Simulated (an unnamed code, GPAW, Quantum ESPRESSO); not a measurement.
# Bands by layer and vacuum level of monolayer T-SnSe2, part 3 of 9

Wanted: the bands by layer, the work function or ionisation potential, and valence spectra of monolayer T-SnSe2. Spin–orbit coupling is left out of the bands unless a step names it.

unnamed code, Quantum ESPRESSO 7.5 and GPAW 26.7.0; DFT, PBE, plane-wave PAW, default files, scalar-relativistic (the session's first sound run).

So far, gap on the k-mesh (eV): step 2 (the crystal that the slab is cut from) 0.725.

**4. Bands by layer (continued)**

Shapes are the site's partial DOS without matrix elements, which overweights lines from ligand s bands. The intensity by emission energy less the core level's binding energy, zero at the valence-band maximum; read off at these points; values in % of the unpolarised maximum:

```
emission energy less the core level's binding energy (eV)  Se K-beta valence  Se K-beta valence, E along x  Se K-beta valence, E along y  Se K-beta valence, E along z  Se L3-N1
                                                      -23              0.704                         0.689                         0.689                         0.732      1.10
                                                      -22              0.835                         0.819                         0.819                         0.868      1.44
                                                      -21              0.944                         0.926                         0.926                         0.979      1.81
                                                      -20              0.982                         0.963                         0.963                          1.02      2.04
                                                      -19               1.03                          1.01                          1.01                          1.07      2.49
                                                      -18               1.13                          1.10                          1.10                          1.18      3.29
                                                      -17               1.28                          1.25                          1.25                          1.34      4.68
                                                      -16               1.50                          1.46                          1.46                          1.59      7.27
                                                      -15               1.83                          1.76                          1.76                          1.98      12.8
                                                      -14               2.32                          2.20                          2.20                          2.56      27.1
                                                      -13               2.93                          2.78                          2.78                          3.21      59.6
                                                      -12               3.46                          3.36                          3.36                          3.64      98.6
                                                      -11               4.03                          4.02                          4.02                          4.04      63.8
                                                      -10               5.08                          5.17                          5.17                          4.88      25.3
                                                       -9               7.11                          7.40                          7.40                          6.53      12.9
                                                       -8               11.1                          11.8                          11.8                          9.69      9.22
                                                       -7               17.4                          18.3                          18.3                          15.5      11.3
                                                       -6               22.8                          22.6                          22.6                          23.0      14.2
                                                       -5               30.2                          30.5                          30.5                          29.5      8.16
                                                       -4               46.6                          48.1                          48.1                          43.4      6.93
                                                       -3               66.6                          66.7                          66.7                          66.5      7.03
                                                       -2               85.2                          81.5                          81.5                          92.4      5.84
                                                       -1               99.8                          90.4                          90.4                           119      3.64
                                                        0               75.4                          71.1                          71.1                          84.0      1.93
                                                        1               36.6                          35.3                          35.3                          39.3      1.17
```

Sums over each group's atoms; left-over states aren't shared out by site. Site centres, by row:

| group | element | shell | occupied states | centre of occupied part (eV) | centre up to the window's top (eV) |
| --- | --- | --- | --- | --- | --- |
| layer 1 | Se | 4s | 1.843 | -11.15 | -10.06 |
| layer 1 | Se | 4p | 4.418 | -2.099 | -0.651 |
| layer 2 | Sn | 5s | 1.312 | -7.4 | -4.331 |
| layer 2 | Sn | 5p | 2.042 | -5.016 | 1.266 |
| layer 2 | Sn | 4d | 9.998 | -21.06 | -21.06 |
| layer 3 | Se | 4s | 1.843 | -11.15 | -10.06 |
| layer 3 | Se | 4p | 4.418 | -2.099 | -0.651 |

Window up to 7.0 eV. Shell moments, by row:

```csv
element,shell,occupied states an atom,centre of occupied part (eV),rms width of occupied part (eV),centre up to the window's top (eV),rms width up to the window's top (eV)
Se,4s,1.843,-11.15,2.594,-10.06,4.722
Se,4p,4.418,-2.099,2.127,-0.651,3.261
Sn,5s,1.312,-7.4,2.633,-4.331,4.85
Sn,5p,2.042,-5.016,4.107,1.266,5.54
Sn,4d,9.998,-21.06,0.9625,-21.06,0.9945
```

Shapes are the site's partial DOS without matrix elements, which overweights lines from ligand s bands. Emission peaks, by row:

```csv
line,energy (eV),height (%)
Se K-beta valence,-0.9443,100
"Se K-beta valence, E along x",-0.9443,90.5
"Se K-beta valence, E along y",-0.9443,90.5
"Se K-beta valence, E along z",-0.8943,119
Se L3-N1,-11.84,100
Se L3-N1,-6.094,14.25
```

Table of broadened DOS, unweighted empty DOS by E, zero at the valence-band maximum; read off at these points:

| E (eV) | broadened DOS, unweighted empty DOS (states/eV/cell) |
| --- | --- |
| 0.000 | 3.3e-4 |
| 0.250 | 0.00816 |
| 0.500 | 0.0749 |
| 0.750 | 0.291 |
| 1.000 | 0.605 |
| 1.250 | 0.874 |
| 1.500 | 1.21 |
| 1.750 | 1.69 |
| 1.831 | 1.78 |
| 2.000 | 1.66 |
| 2.250 | 1.09 |
| 2.500 | 0.420 |
| 2.750 | 0.0726 |
| 3.000 | 0.0322 |
| 3.250 | 0.0824 |
| 3.500 | 0.206 |
| 3.750 | 0.456 |
| 4.000 | 1.05 |
| 4.250 | 1.76 |
| 4.500 | 2.06 |
| 4.750 | 2.27 |
| 5.000 | 2.98 |
| 5.250 | 4.05 |
| 5.431 | 4.52 |
| 5.500 | 4.52 |
| 5.750 | 4.00 |
| 6.000 | 3.10 |
| 6.250 | 2.71 |

Recipe: projected DOS times atomic cross section and asymmetry factor (unpolarised light, 45° from the beam), occupied states only, Fermi edge at 300 K, a Lorentzian width of 0.1 eV growing by 0.08 eV per eV of binding energy, and a resolution of 0.35 eV. Each atom is damped by exp[−depth/(λ cos θ)], θ = 0° from the normal, λ from the universal curve. Curves are cut 10 eV under the photon energy, above any shell that the free atom's threshold puts out of reach, or at the lower edge of the window: 10.6 eV at 21.2 eV, 23 eV at 60 eV, 23 eV at 600 eV, 23 eV at 1486.7 eV and 23 eV at 9251.7 eV. Matrix elements of the solid and inelastic losses aren't modelled, nor non-dipole terms, which matter above 3 keV.

How the area divides among the shells (%):

```csv
shell,21.2 eV,60 eV,600 eV,1486.7 eV,9251.7 eV
Se 4s,0.0,0.7,5.1,7.7,30.1
Se 4p,94.8,1.1,10.2,12.7,17.2
Sn 5s,0.1,0.1,1.0,1.6,7.9
Sn 5p,5.2,0.2,1.0,1.5,4.2
Sn 4d,0.0,97.8,82.8,76.5,40.6
```

Regions along c: top from 10.2 to 14.6 Å, middle from 8.4 to 9.6 Å.

States with weight above 0.08 nearest the zero at K of the zone, within the window kept, -7.1 to 5.4 eV (levels that the program groups as degenerate share a row):

```csv
E (eV),"weight, total","weight, top","weight, middle"
-7.07,1.00,0.12,0.40
-3.62,2.00,0.49,0.52
-3.25,1.00,0.32,0.06
-0.86,2.00,0.67,0.24
1.80,1.00,0.35,0.19
5.23,2.00,0.51,0.66
```

States with weight above 0.08 nearest the zero at Γ of the zone, within the window kept, -7.1 to 5.4 eV (levels that the program groups as degenerate share a row):

| E (eV) | weight, total | weight, top | weight, middle |
| --- | --- | --- | --- |
| -5.64 | 1.00 | 0.25 | 0.34 |
| -1.16 | 1.00 | 0.31 | 0.11 |
| -0.45 | 2.00 | 0.61 | 0.25 |
| -0.06 | 2.00 | 0.69 | 0.17 |
| 1.60 | 1.00 | 0.23 | 0.19 |
| 3.12 | 1.00 | 0.22 | 0.17 |
| 4.63 | 2.00 | 0.32 | 0.83 |

States with weight above 0.08 nearest the zero at M of the zone, within the window kept, -7.1 to 5.4 eV (levels that the program groups as degenerate share a row):

```
E (eV)  weight, total  weight, top  weight, middle
 -6.97           1.00         0.16            0.36
 -4.37           1.00         0.27            0.19
 -2.31           1.00         0.29            0.21
 -2.18           1.00         0.24            0.22
 -0.74           1.00         0.32            0.14
 -0.34           1.00         0.38            0.04
  0.79           1.00         0.28            0.23
  4.09           1.00         0.26            0.15
  5.36           1.00         0.31            0.20
```

The largest force component on a free atom is 0.085 eV/Å. The relaxation held a dispersion term that this run leaves out, so the two needn't agree; the term doesn't enter the levels.

The run (unnamed code, SCF, states at listed k-points, fields at the nuclei and DOS, PBE, SnSe2, 3 atoms, k-mesh 12×12×1, cutoff 420 eV) took 2.5 s on 8 threads of AMD EPYC 9B14 (Zen 4), shared host.

[end of part 3 of 9]

[Logs are printed without paths, hosts, clocks, repeated set-up lines and the standing remarks that a program may print on its own settings, such as how far it seeks lower states.]

[Hosts, paths, dates, database ids (printed as entryN), source tags and the programs' standing remarks are cut or masked in the printed files.]

[Maps of the electrostatic potential energy from the unnamed code leave out the sawtooth potential of an applied field or a dipole correction, so their vacuum need not be flat; work functions include it.]
